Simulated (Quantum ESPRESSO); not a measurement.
# SiC (Moissanite 3C): zone-centre phonons

Which modes does SiC (Moissanite 3C) have at the zone centre?

Program: Quantum ESPRESSO 7.5. Level of theory: DFT LDA, scalar-relativistic, plane waves, PseudoDojo norm-conserving pseudopotentials. Results are calculated unless marked as measured.

Experimental background.

For SiC, 3C polytype (zincblende) (single crystals from silicon oxide and carbon black reaction at 2800 K, annealed in air), “On melting of silicon carbide under pressure” (2012, arxiv:1210.3244) quotes earlier work: lattice constant a (a of cubic 3C-SiC starting crystals) 4.357 Å [Starting-material characterisation; no method, uncertainty or temperature given].

“Infrared properties of SiC particles” (1999, arxiv:astro-ph/9903031) quotes from earlier work for SiC, 3C (beta, cubic zinc blende) (literature average; scatter up to 0.2): ε∞ (high-frequency dielectric constant) 6.49 [average of published experimental values; polytype label garbled in the row, 3C inferred …].

“Non-Destructive Mechanical Characterization of Sic Fibers by Raman Spectroscopy” (2007, arxiv:cond-mat/0701342) reports for SiC, beta-SiC (3C, zinc blende), by micro-Raman backscattering, 514.5 nm (near-stoichiometric polycrystalline SiC fibers (Hi-S, SA, Sylramic; C/Si below 1.1), cross sections, 300 K): Raman mode (TO at Gamma (degenerate TO1/TO2), approximate peak position) about 796 cm⁻¹ [polymer-derived SiC fibers with excess carbon and stacking disorder; satellite line near …].

“Optical properties of silicon carbide for astrophysical applications I. New laboratory infrared reflectance spectra and optical constants” (2008, arxiv:0803.1210) reports for SiC, 3C (zinc blende), by FTIR reflectance, classical dispersion analysis (high-purity CVD 3C-SiC wafer, 292 K): infrared mode (TO at Gamma) about 797.5 cm⁻¹ [TO position from reflectance band and dispersion fit; imperfect surface polish].

This is a report of a sequence of runs, with most program output left out.

## Step 1: Set-up

It takes space group F-43m (No. 216, cubic). Conventional cell: a = 4.358 Å, b = 4.358 Å, c = 4.358 Å, α = 90.00°, β = 90.00°, γ = 90.00°. Nearest to Si lie 4 C at 1.89 Å. Nearest to C lie 4 Si at 1.89 Å. Farther neighbours are not listed.

## Step 2: A first look

Before anything dear is run, a loose run with smearing shows whether this is a metal and how far the cell is from rest.

Input file probe.in:

```
 &control
    calculation='scf',
    prefix='x',
    outdir='./tmp',
    pseudo_dir='./pseudo',
    tprnfor=.true.,
    tstress=.true.,
    verbosity='high',
 /
 &system
    ibrav=0,
    nat=2,
    ntyp=2,
    ecutwfc=90.0,
    occupations='smearing',
    smearing='gaussian',
    degauss=0.01,
 /
 &electrons
    conv_thr=1.0d-07,
    mixing_beta=0.7,
    electron_maxstep=100,
 /
ATOMIC_SPECIES
 Si     28.0850  Si.upf
 C      12.0110  C.upf
CELL_PARAMETERS angstrom
    -2.179000000    0.000000000    2.179000000
     0.000000000    2.179000000    2.179000000
    -2.179000000    2.179000000    0.000000000
ATOMIC_POSITIONS crystal
 Si     0.000000000   0.000000000   0.000000000
 C      0.250000000   0.250000000   0.250000000
K_POINTS automatic
 8 8 8 0 0 0
```

Started as:

```console
> OMP_NUM_THREADS=1 mpirun -n 4 pw.x -nk 4 -in probe.in > probe.out
```

It took 2.9 s on 4 MPI ranks of Arm Neoverse V1, shared host.

This step gave:

```yaml
volume_per_atom: 10.35 Å³
pressure: -4.887 GPa
gap_on_the_k_mesh: 1.328 eV
```

A gap of 1.3 eV opens on this mesh, so the crystal is taken as an insulator; the start stands at -4.9 GPa.

## Step 3: Relaxation

The relaxation runs at a cutoff a fifth above that of the response, since stress converges more slowly with the basis than frequencies do. Forces and stress are brought to rest with tight thresholds.

Input file relax.in:

```
 &control
    calculation='vc-relax',
    prefix='x',
    outdir='./tmp',
    pseudo_dir='./pseudo',
    tprnfor=.true.,
    tstress=.true.,
    forc_conv_thr=2.0d-05,
    etot_conv_thr=1.0d-07,
    nstep=40,
 /
 &system
    ibrav=0,
    nat=2,
    ntyp=2,
    ecutwfc=108,
    occupations='fixed',
    nbnd=6,
 /
 &electrons
    conv_thr=1.0d-11,
    mixing_beta=0.7,
    electron_maxstep=100,
 /
 &ions
 /
 &cell
    press_conv_thr=0.2,
 /
ATOMIC_SPECIES
 Si     28.0850  Si.upf
 C      12.0110  C.upf
CELL_PARAMETERS angstrom
    -2.179000000    0.000000000    2.179000000
     0.000000000    2.179000000    2.179000000
    -2.179000000    2.179000000    0.000000000
ATOMIC_POSITIONS crystal
 Si     0.000000000   0.000000000   0.000000000
 C      0.250000000   0.250000000   0.250000000
K_POINTS automatic
 10 10 10 0 0 0
```

Started as:

```console
> OMP_NUM_THREADS=1 mpirun -n 4 pw.x -nk 4 -in relax.in > relax.out
```

Elapsed: 24 s, on 4 MPI ranks.

Step by step:

| step | energy less that of the first step (eV) | largest force (eV/Å) | pressure (GPa) | volume (Å³) |
| --- | --- | --- | --- | --- |
| 1 | 0.0000 | 0.0000 | -4.90 | 20.69 |
| 2 | -0.0070 | 0.0000 | 0.61 | 20.18 |
| 3 | -0.0071 | 0.0000 | -0.02 | 20.23 |
| 4 | -0.0071 | 0.0000 | 0.00 | 20.23 |
| 5 | -0.0071 | 0.0000 | 0.00 | 20.23 |

| conventional cell, symmetrised | before | after | change |
| --- | --- | --- | --- |
| a (Å) | 4.358 | 4.326 | -0.7 % |
| b (Å) | 4.358 | 4.326 | -0.7 % |
| c (Å) | 4.358 | 4.326 | -0.7 % |
| volume (Å³/atom) | 10.35 | 10.12 | -2.2 % |

Final coordinates:

```
Si C
1.0
    -2.16277    0.00000    2.16277
     0.00000    2.16277    2.16277
    -2.16277    2.16277    0.00000
Si C
1 1
Direct
  0.00000 0.00000 0.00000
  0.25000 0.25000 0.25000
```

The last row of the table of steps is pw.x's closing run on a basis chosen anew for the final cell, so its energy can jump.

Read from the output:

- volume per atom: 10.12 Å³
- pressure: 0.004 GPa
- gap on the k-mesh: 1.311 eV

The volume changes by -2.2 % from the cell with which this run began.

## Step 4: Self-consistent run for the response

Perturbation theory inherits every error of the wavefunctions, so the threshold is set near the limit of the arithmetic. With a gap, occupations are fixed, which also allows the response to an electric field.

Input file scf.in:

```
 &control
    calculation='scf',
    prefix='x',
    outdir='./tmp',
    pseudo_dir='./pseudo',
    tprnfor=.true.,
    tstress=.true.,
 /
 &system
    ibrav=0,
    nat=2,
    ntyp=2,
    ecutwfc=90.0,
    occupations='fixed',
    nbnd=6,
 /
 &electrons
    conv_thr=1.0d-12,
    mixing_beta=0.7,
    electron_maxstep=100,
 /
ATOMIC_SPECIES
 Si     28.0850  Si.upf
 C      12.0110  C.upf
CELL_PARAMETERS angstrom
    -2.162766515    0.000000000    2.162766515
     0.000000000    2.162766515    2.162766515
    -2.162766515    2.162766515    0.000000000
ATOMIC_POSITIONS crystal
 Si     0.000000000   0.000000000   0.000000000
 C      0.250000000   0.250000000   0.250000000
K_POINTS automatic
 12 12 12 0 0 0
```

Started as:

```console
> OMP_NUM_THREADS=1 mpirun -n 4 pw.x -nk 4 -in scf.in > scf.out
```

It took 9.4 s on 4 MPI ranks; 37 s of CPU time.

Numbers from this step:

- pressure: 0.006000 GPa

The cell stands at 0.0060 GPa, close enough for phonons.

## Step 5: Zone-centre response

At q = 0 one unit cell holds all displacements; symmetry groups them into irreducible representations that are solved one by one. The response to a field gives ε∞ and the Born charges, which polar modes need.

Input file ph.in:

```
phonons
 &inputph
    prefix='x',
    outdir='./tmp',
    fildyn='g.dyn',
    tr2_ph=1.0d-18,
    epsil=.true.,
 /
0.000000000000 0.000000000000 0.000000000000
```

Started as:

```console
> OMP_NUM_THREADS=1 mpirun -n 4 ph.x -nk 4 -in ph.in > ph.out
```

Run time: 64 s. Hardware: 4 MPI ranks.

This step gave:

```yaml
miss_of_the_charge_sum_rule: 0.001520 e
largest_acoustic_frequency_at_the_zone_centre_before_the_sum_rule: -0.95 cm⁻¹
highest_optical_zone_centre_mode_no_lo_to_term: 798.1 cm⁻¹
lowest_optical_zone_centre_mode: 798.1 cm⁻¹
mean_high_frequency_dielectric_constant: 6.879
largest_born_charge_in_size_third_of_the_trace: 2.724 e
```

Born charge (rows field, columns displacement), before the sum rule (e), principal values of the symmetric part by kind of site:

| atom | atoms with these values | low | middle | high | mean |
| --- | --- | --- | --- | --- | --- |
| Si1 | 1 | 2.72 | 2.72 | 2.72 | 2.72 |
| C2 | 1 | -2.72 | -2.72 | -2.72 | -2.72 |

In full for Si1:

```
2.72 0.00 0.00
0.00 2.72 0.00
0.00 0.00 2.72
```

High-frequency dielectric tensor:

```
6.88 0.00 0.00
0.00 6.88 0.00
0.00 0.00 6.88
```

The acoustic modes at Γ come out as far as 0.9 cm⁻¹ from zero, where they should vanish, a small numerical error; the Born charges miss their sum rule by 0.0015 e, which is good.

## Step 6: Zone-centre analysis

A rigid shift of the crystal must cost nothing, but grids and finite bases break this; the acoustic sum rule is imposed before the matrix is diagonalised again. With Born charges the intensities follow, and the static dielectric tensor.

Input file dynmat.in:

```
 &input
    fildyn='g.dyn',
    asr='simple',
    fileig='dynmat.eig',
    lperm=.true.,
 /
```

Started as:

```console
> dynmat.x -in dynmat.in > dynmat.out
```

It took 0.46 s on 1 thread.

Numbers from this step:

| Property | Result |
| --- | --- |
| mean static dielectric constant | 10.24 |

Unit eigenvectors of the mass-weighted matrix after the sum rule; no LO-TO term. The modes at Γ (shares of kinetic energy by element, %):

| mode | frequency (cm⁻¹) | symmetry | Si % | C % |
| --- | --- | --- | --- | --- |
| 1 | 0.0 | acoustic | 70 | 30 |
| 2 | 0.0 | acoustic | 70 | 30 |
| 3 | 0.0 | acoustic | 70 | 30 |
| 4 | 798.1 | T2 | 30 | 70 |
| 5 | 798.1 | T2 | 30 | 70 |
| 6 | 798.1 | T2 | 30 | 70 |

Displacements in mode 6 (798.1 cm⁻¹), the largest set to 1:
```
Si1 -0.43  0.00  0.00
C2   1.00  0.00  0.00
```

Degenerate modes summed, no LO-TO term. Infrared lines, with heights relative to the strongest:

| position (cm⁻¹) | lines merged | label | IR intensity, relative |
| --- | --- | --- | --- |
| 798 | 3 | T2 | 100 |

Static dielectric tensor (ions relaxed, fixed cell):

```
10.24  0.00  0.00
 0.00 10.24  0.00
 0.00  0.00 10.24
```

The rule moves no optical mode by more than 0.1 cm⁻¹.

## Step 7: Modes along a direction of q (1 0 0)

A longitudinal polar mode sets up a macroscopic field that stiffens it; the term hangs on the direction from which q goes to zero.

Input file dynmat.in:

```
 &input
    fildyn='g.dyn',
    asr='simple',
    fileig='dynmat.eig',
    q(1)=1.0,
    q(2)=0.0,
    q(3)=0.0,
 /
```

Started as:

```console
> dynmat.x -in dynmat.in > dynmat.out
```

Run time: 0.45 s. Hardware: 1 thread.

This step gave:

* highest mode moved by the LO-TO term: 973.9 cm⁻¹

Zone-centre frequencies as printed; negative means imaginary. Modes:

| mode | frequency (cm⁻¹) |
| --- | --- |
| 1 | 0 |
| 2 | 0 |
| 3 | 0 |
| 4 | 798.1 |
| 5 | 798.1 |
| 6 | 973.9 |

The field moves one mode, from 798 to 974 cm⁻¹; the others stay.

## Step 8: What came out

```json
{
  "space group after relaxation": "F-43m",
  "volume per atom": "10.1 Å³",
  "gap on the k-mesh": "1.31 eV",
  "highest optical zone-centre mode (no LO-TO term)": "798.1 cm⁻¹",
  "highest mode moved by the LO-TO term": "973.9 cm⁻¹",
  "mean high-frequency dielectric constant": "6.88",
  "largest Born charge in size (third of the trace)": "2.72 e",
  "mean static dielectric constant": "10.2",
  "imaginary optical modes at the zone centre (no q mesh in this session)": "none"
}
```

What this shows: At the LDA level the optical modes of SiC (Moissanite 3C) at the zone centre (no LO-TO term) lie at 798 cm⁻¹. Along the directions run, the highest mode that the macroscopic field moves lies at 974 cm⁻¹. Lattice motion raises the mean dielectric constant from 6.879 to 10.24. The Lyddane-Sachs-Teller relation holds: (ωLO/ωTO)² is 1.49 and ε₀/ε∞ is 1.49. These are harmonic frequencies at zero temperature: anharmonic shifts and linewidths and thermal expansion are left out.

Comparison with the measured values:

| quantity | measured | LDA PseudoDojo norm-conserving, Quantum ESPRESSO |
| --- | --- | --- |
| lattice constant a (Å) | 4.357 | 4.326 (-0.7 %) |
| ε∞ (mean of the tensor) | 6.49 | 6.88 (+6.0 %) |
| Raman mode, TO at Gamma (degenerate … (cm⁻¹) | 796 | 798 (+0.3 %) |
| infrared mode, TO at Gamma (cm⁻¹) | 797.5 | 798 (+0.1 %) |

Measured values from arxiv:1210.3244 (2012), arxiv:astro-ph/9903031 (1999), arxiv:cond-mat/0701342 (2007) and arxiv:0803.1210 (2008).

Verdict: The lattice constant a is off by -0.7 %: fair agreement. The ε∞ is off by +6.0 %: good agreement. The Raman mode is off by +0.3 %: good agreement. The infrared mode is off by +0.1 %: good agreement. The grades are ours: good and fair within 0.7 and 1.5 % for the lattice constant a, 7 and 18 % for the ε∞, 3 and 7 % for the Raman mode and 3 and 7 % for the infrared mode. For lattice constants, Raman mode and infrared mode the calculation has a static lattice, without zero-point motion or thermal expansion (measured at up to 300 K).

[Host names and launcher messages were left out of these logs when they were recorded.]

[Logs are printed without paths, hosts, clocks, repeated set-up lines and the standing remarks that a program may print on its own settings, such as how far it seeks lower states.]

[Hosts, paths, dates, database ids (printed as entryN), source tags and the programs' standing remarks are cut or masked in the printed files.]
